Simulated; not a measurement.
# AlN with a N vacancy: spectral function in the small cell's zone

How much of the parent's band structure survives the defect in AlN with a N vacancy?

Main program and level: unnamed code; DFT, PBE, plane-wave PAW, default files, scalar-relativistic.

The database entry behind the starting cell differs from later determinations by our own check (inner coordinate u about 0.002 short), so it need not match the best structure at ambient conditions.

### 1. The host crystal

It takes space group P6_3mc (No. 186, hexagonal). Conventional cell: a = 3.113 Å, b = 3.113 Å, c = 4.981 Å, α = 90.00°, β = 90.00°, γ = 120.00°. Nearest to Al lie 4 N at 1.89 Å. N has 4 Al at 1.89 Å nearest. Farther neighbours and most contacts between anions are not listed.

### 2. The host crystal

The perfect host is the reference for the supercell.

File input.yaml:

```yaml
crystal:
  lattice:
    - [3.113, 0.0, 0.0]
    - [-1.5565, 2.695937082, 0.0]
    - [0.0, 0.0, 4.981]
  atoms:
    - { symbol: Al, position: [0.6666666667, 0.3333333333, 0.5] }
    - { symbol: Al, position: [0.3333333333, 0.6666666667, 0.0] }
    - { symbol: "N", position: [0.6666666667, 0.3333333333, 0.88] }
    - { symbol: "N", position: [0.3333333333, 0.6666666667, 0.38] }
kpoints:
  mp_grid: { grid: [12, 12, 6] }
  band_path:
    path:
      - [0.0, 0.0, 0.0]
      - [0.5, 0.0, 0.0]
      - [0.333333, 0.333333, 0.0]
      - [0.0, 0.0, 0.0]
      - [0.0, 0.0, 0.5]
      - [0.5, 0.0, 0.5]
      - [0.333333, 0.333333, 0.5]
    npoints: 11
scf:
  occupations: { method: fermi_dirac, width: 0.02 }
  n_extra_bands: 12
hamiltonian:
  xc: pbe
  pseudopotentials: { kind: paw }
output:
  forces: true
  stress: true
  dos:
    projected: true
    de: 0.05
    e_range: [-30, 12]
    nscf_kmesh: { grid: [18, 18, 8] }
  fatbands: true
```

On the command line:

```sh
$ dft run input.yaml --threads 4 --pin off --max-ram 10240MiB --backend cpu --events-out ev --progress --plain --runs-dir out
```

Numbers of over 12 decimals in the logs are rounded to 6 here.

What it wrote:

```text
scf.n_extra_bands = 12 over 8 filled bands (N_el = 16.0): the run solves 20 bands
Engine: dft, aarch64-unknown-linux-gnu
Pseudopotentials: kind: paw
Pseudopotential: Al, paw, valence charge 3, recommended cutoff 420 eV (normal), Al.paw
Pseudopotential: N, paw, valence charge 5, recommended cutoff 420 eV (normal), N.paw
Functional definition: PBE
  parameter kappa = 0.804
  parameter beta = 0.066725
  exchange = pbe_x(kappa = kappa, mu = beta*pi^2/3)
  correlation = pbe_c(beta = beta)
Crystal: 4 atoms, lattice volume = 41.803 Å³
Basis set: ecut = 420 eV, 809 PW (Γ), exchange–correlation on 48×48×72 points (8 copies of the dense FFT grid, shifted against one another)
Bands: 20, of which v1, the nominal top of the filled ones, is band 8 counted from 1 (7 counted from 0)
Symmetry: 12 space group operations
Space group: P63mc (ITA 186), of the structure as read, at distance tolerance 3.5e-5 Å
k-points: 76 of 864 (time reversal used)
Non-local potential: Al, projectors of the file, l = 0: 2, l = 1: 2, l = 2: 1
Non-local potential: N, projectors of the file, l = 0: 2, l = 1: 2, l = 2: 1
PAW form: soft (Blöchl's): semilocal exchange-correlation on the pseudo side does not see the compensation charge
PAW one-centre angular grid: Al, 110 points (default); XC on 64 Gauss nodes
PAW one-centre angular grid: N, 110 points (default); XC on 64 Gauss nodes
Initial density: superposition of atomic densities (neutral atoms: chi_scale 0, normalization atom), corrected by the library's trained network
Initial wavefunctions: pseudopotential atomic-orbital guess
Functional: x = pbe(κ = 0.804, μ = 0.219515), c = pbe(β = 0.066725)
SCF iter   1: F=—  HF=-1848.497642 eV  |F-HF|=—  |Δ(HF+E_count)|=         —  Δρ=8.48e-4  dr2=1.56e-4  ethr=1.77e-3  ⟨swp⟩=6.0  Hψ=8285  notcnv=0  defer=7
preconditioner: auto → none  [insulator: Δε(μ)=4.209 eV  Ē_g=17.777 eV  σ=0.020 eV  W_gap=1.00  n_scr=2 (ndim 8)  ℏωp=23.0 eV  f_vac=0.000  D(μ)=0.00/eV (n_scr^D=0)  ε∞_Penn≈2.7]
SCF iter   2: F=—  HF=-1848.497888 eV  |F-HF|=—  |Δ(HF+E_count)|=   2.46e-4  Δρ=4.07e-4  dr2=2.61e-5  ethr=9.78e-7  ⟨swp⟩=2.1  Hψ=2777  notcnv=0  defer=181
SCF iter   3: F=—  HF=-1848.497747 eV  |F-HF|=—  |Δ(HF+E_count)|=   1.41e-4  Δρ=4.83e-5  dr2=4.54e-7  ethr=1.63e-7  ⟨swp⟩=2.1  Hψ=1625  notcnv=0  defer=181
iter 4 did not close the SCF: its close was put off for the readings that it lacked (scf_convergence_deferred on its scf_iter line)
SCF iter   4: F=-1848.497748 eV  HF=-1848.497748 eV  |F-HF|=5.76e-9  |Δ(HF+E_count)|=   9.99e-7  Δρ=7.14e-6  dr2=1.02e-8  ethr=2.84e-9  ⟨swp⟩=2.2  Hψ=1734  notcnv=0  defer=181
iter 5 did not close the SCF: its close was put off for the readings that it lacked (scf_convergence_deferred on its scf_iter line)
SCF iter   5: F=-1848.497748 eV  HF=-1848.497748 eV  |F-HF|=1.20e-10  |Δ(HF+E_count)|=   7.24e-9  Δρ=8.18e-7  dr2=2.09e-10  ethr=6.40e-11  ⟨swp⟩=2.7  Hψ=1821  notcnv=0  defer=181
SCF iter   6: F=-1848.497748 eV  HF=-1848.497748 eV  |F-HF|=2.73e-12  |Δ(HF+E_count)|=  6.53e-11  Δρ=1.19e-7  dr2=2.81e-12  ethr=1.30e-12  ⟨swp⟩=4.7  Hψ=6368  notcnv=0
SCF 1 converged in 6 iterations: F = -1848.497748 eV  dr2 = 2.81e-12
  greatest PAW one-centre occupation: 0.788 electrons in one spin orbital (limit 2), on the N atom at site 3 (counted from 0), in its partial waves of l = 0
NSCF: frozen V_eff on 67 k-points
NSCF: frozen V_eff on 185 k-points
SCF converged after 6 iterations
Free energy (F): -1848.497748 eV
Harris-Foulkes:  -1848.497748 eV  (|F-HF|=2.73e-12)
Internal energy: -1848.497748 eV  (E = F + TS)
E sigma→0 (E₀):  -1848.497748 eV
Fermi energy:    9.232554 eV
--- Per-component energies (eV) ---
  E_band       = 30.374896
  E_kinetic    = 318.954258
  E_local      = -448.269658  (includes V_loc(G=0)·N_el)
  E_nonlocal   = 110.843363
  E_hartree    = 155.685171
  E_xc         = -203.726253
  E_vxc        = -215.995679  (∫ρ·V_xc dr)
  E_paw        = -1190.321552  (= ΣΔE_a)
  E_vpaw       = -46.527945  (= ΣTr[D̂ρ^β])
  E_aug_tail   = 0.000194  (compensation charges beyond the density's cutoff)
  E_ewald      = -591.663270
  E_smearing   = -0.000000  (= −TS)
  E_closure    = -0.000000  (closes the sum)
  Σ components = -1848.497748   (vs F -1848.497748, Δ=0.00e0)
--- Forces (eV/Å), atoms counted from 1 ---
  atom   1  Al     0.00000000     0.00000000    -0.12923858
  atom   2  Al     0.00000000    -0.00000000    -0.12923858
  atom   3  N     -0.00000000    -0.00000000     0.12921658
  atom   4  N     -0.00000000     0.00000000     0.12921658
  max |Σ_I F_I| component: 4.40e-5 eV/Å
--- Stress (GPa, compression-positive) ---
        3.192054       0.000000      -0.000000
       -0.000000       3.192054       0.000000
       -0.000000       0.000000       4.777584
  P = ⅓ Tr σ = 3.7206 GPa (37.206 kbar)
--- Band table (eV; the first three rows and the last of 76) ---
  k-point 0: bands = [... 4 lower, 6.2905, 6.9399, 6.9399, 7.1195, 11.3323, 13.7884, 17.7301, 18.2932, ... 8 higher]
  k-point 1: bands = [... 4 lower, 6.3319, 6.5210, 6.8938, 6.8938, 11.8238, 13.8548, 17.5576, 18.2601, ... 8 higher]
  k-point 2: bands = [... 4 lower, 6.4457, 6.4457, 6.7702, 6.7702, 12.7746, 13.9124, 17.2871, 18.3045, ... 8 higher]
  k-point 75: bands = [... 4 lower, 3.3008, 3.3008, 6.3417, 6.3417, 14.5522, 14.5522, 14.9884, 14.9884, ... 8 higher]
```

Run time: 4.6 s. Hardware: 4 threads of Arm Neoverse V2, shared host; peak memory 0.37 GiB; 17 s of CPU time.

The column dr2 measures how far the density is from self-consistency, as an energy; F and HF (Harris–Foulkes) agree once it is small.

This step gave:

```
free energy                                    : -1848.4977 eV
Fermi energy                                   : 9.233 eV
symmetry operations                            : 12
pressure                                       : 3.721 GPa
gap on the k-mesh                              : 4.213 eV
zero of energy                                 : valence-band maximum
share of occupied states in no projected shell : 0.0072 of the occupied states in the window
gap on the path                                : 4.213 eV
least direct gap on the path                   : 4.213 eV
valence top on path                            : 0 eV
```

The electronic bands at the labelled points (eV, zero at the valence-band maximum; v1 is the highest filled band, c1 the lowest empty one):

| point | v4 | v3 | v2 | v1 | c1 | c2 |
| --- | --- | --- | --- | --- | --- | --- |
| Γ | -0.83 | -0.18 | -0.18 | 0.00 | 4.21 | 6.67 |
| 0.45 of the way | -2.17 | -1.45 | -0.35 | -0.34 | 6.06 | 7.77 |
| M | -3.32 | -2.05 | -1.76 | -0.66 | 5.82 | 5.84 |
| 0.45 of the way | -3.11 | -2.84 | -1.83 | -1.37 | 5.59 | 6.97 |
| K | -3.75 | -2.41 | -2.37 | -2.37 | 5.07 | 8.37 |
| 0.55 of the way | -3.04 | -1.49 | -0.73 | -0.47 | 6.59 | 7.84 |
| Γ | -0.83 | -0.18 | -0.18 | 0.00 | 4.21 | 6.67 |
| 0.45 of the way | -0.75 | -0.75 | -0.26 | -0.26 | 5.04 | 6.77 |
| A | -0.51 | -0.51 | -0.51 | -0.51 | 6.47 | 6.47 |
| 0.45 of the way | -1.54 | -1.54 | -0.94 | -0.94 | 6.70 | 6.70 |
| L | -1.43 | -1.43 | -1.35 | -1.35 | 5.33 | 5.33 |
| 0.55 of the way | -2.86 | -2.86 | -0.89 | -0.89 | 6.31 | 6.31 |
| H | -3.82 | -3.82 | -0.78 | -0.78 | 7.43 | 7.43 |

Of the projections kept (Al s, Al p, N s, N p, not projected), the largest for each band there; the rest of the weight can lie on other orbitals:

| point | v4 | v3 | v2 | v1 | c1 | c2 |
| --- | --- | --- | --- | --- | --- | --- |
| Γ | N p 0.90 | N p 0.97 | N p 0.97 | N p 0.97 | Al s 0.49 | Al s 0.37 |
| M | N p 0.73 | N p 0.79 | N p 0.76 | N p 0.92 | Al p 0.57 | Al p 0.48 |
| K | N p 0.68 | N p 0.84 | N p 0.77 | N p 0.77 | Al p 0.64 | Al p 0.49 |
| Γ | N p 0.90 | N p 0.97 | N p 0.97 | N p 0.97 | Al s 0.49 | Al s 0.37 |
| A | N p 0.94 | N p 0.94 | N p 0.94 | N p 0.94 | N s 0.35 | N s 0.35 |
| L | N p 0.83 | N p 0.83 | N p 0.86 | N p 0.86 | Al p 0.60 | Al p 0.60 |

The electronic bands as a text plot (rows in eV):

```
    8.1 |    +           ++++++   ++
    7.5 |   + ++        +      ++   +++                         +
    6.9 |+++    +      +         ++    ++++++++ +++++          +
    6.3 |     +++++  ++        ++  +         +++     ++      ++
    5.7 |    +     +++++     ++     ++      +          ++  ++
    5.1 |   +           +++++         +    +             ++
    4.5 |+++                           ++++
    3.9 |
    3.3 |
    2.7 |
    2.1 |
    1.5 |
    0.9 |
    0.3 |
   -0.3 |*********                **************
   -0.9 |****   *******        *************** *******     ******
   -1.5 |  * **** ******     **** * ***     *     **********
   -2.1 |   * *  ***** ******* *** ***                      *
   -2.7 |    * *      ******* *    *         **              *
   -3.3 |     * ** *******  **   **            *****          *
   -3.9 |      * *****************           **     *          **
   -4.5 |       **           **  *          *        **
   -5.1 |     **  **  *******     **       *           **    ****
   -5.7 |*****      **              *******              ****
         Γ          M      K            Γ     A           L     H
```

Recipe: projected DOS times atomic cross section and asymmetry factor (linear light, 54.7° from the polarisation), occupied states only, Fermi edge at 300 K, a Lorentzian width of 0.1 eV growing by 0.08 eV per eV of binding energy, and a resolution of 0.15 eV. Curves are cut 10 eV under the photon energy, above any shell that the free atom's threshold puts out of reach, or at the lower edge of the window: 11.2 eV at 21.2 eV, 16.6 eV at 60 eV, 16.6 eV at 1486.7 eV and 16.6 eV at 5414.7 eV. Matrix elements of the solid and inelastic losses aren't modelled, nor non-dipole terms, which matter above 3 keV.

How the area divides among the shells (%):

| shell | 21.2 eV | 60 eV | 1486.7 eV | 5414.7 eV |
| --- | --- | --- | --- | --- |
| Al 3s | 0.4 | 1.7 | 16.5 | 26.0 |
| Al 3p | 0.4 | 3.1 | 4.5 | 2.2 |
| N 2s | 0.0 | 16.2 | 68.1 | 68.8 |
| N 2p | 99.2 | 79.0 | 10.9 | 3.0 |

At this lattice the functional leaves a pressure of 3.7 GPa, which widens the bands against the functional's own equilibrium.

(Continued in part 2 of 4.)

[Logs are printed without paths, hosts, clocks, repeated set-up lines and the standing remarks that a program may print on its own settings, such as how far it seeks lower states.]

[Hosts, paths, dates, database ids (printed as entryN), source tags and the programs' standing remarks are cut or masked in the printed files.]

[Maps of the electrostatic potential energy from the program leave out the sawtooth potential of an applied field or a dipole correction, so their vacuum need not be flat; work functions include it.]
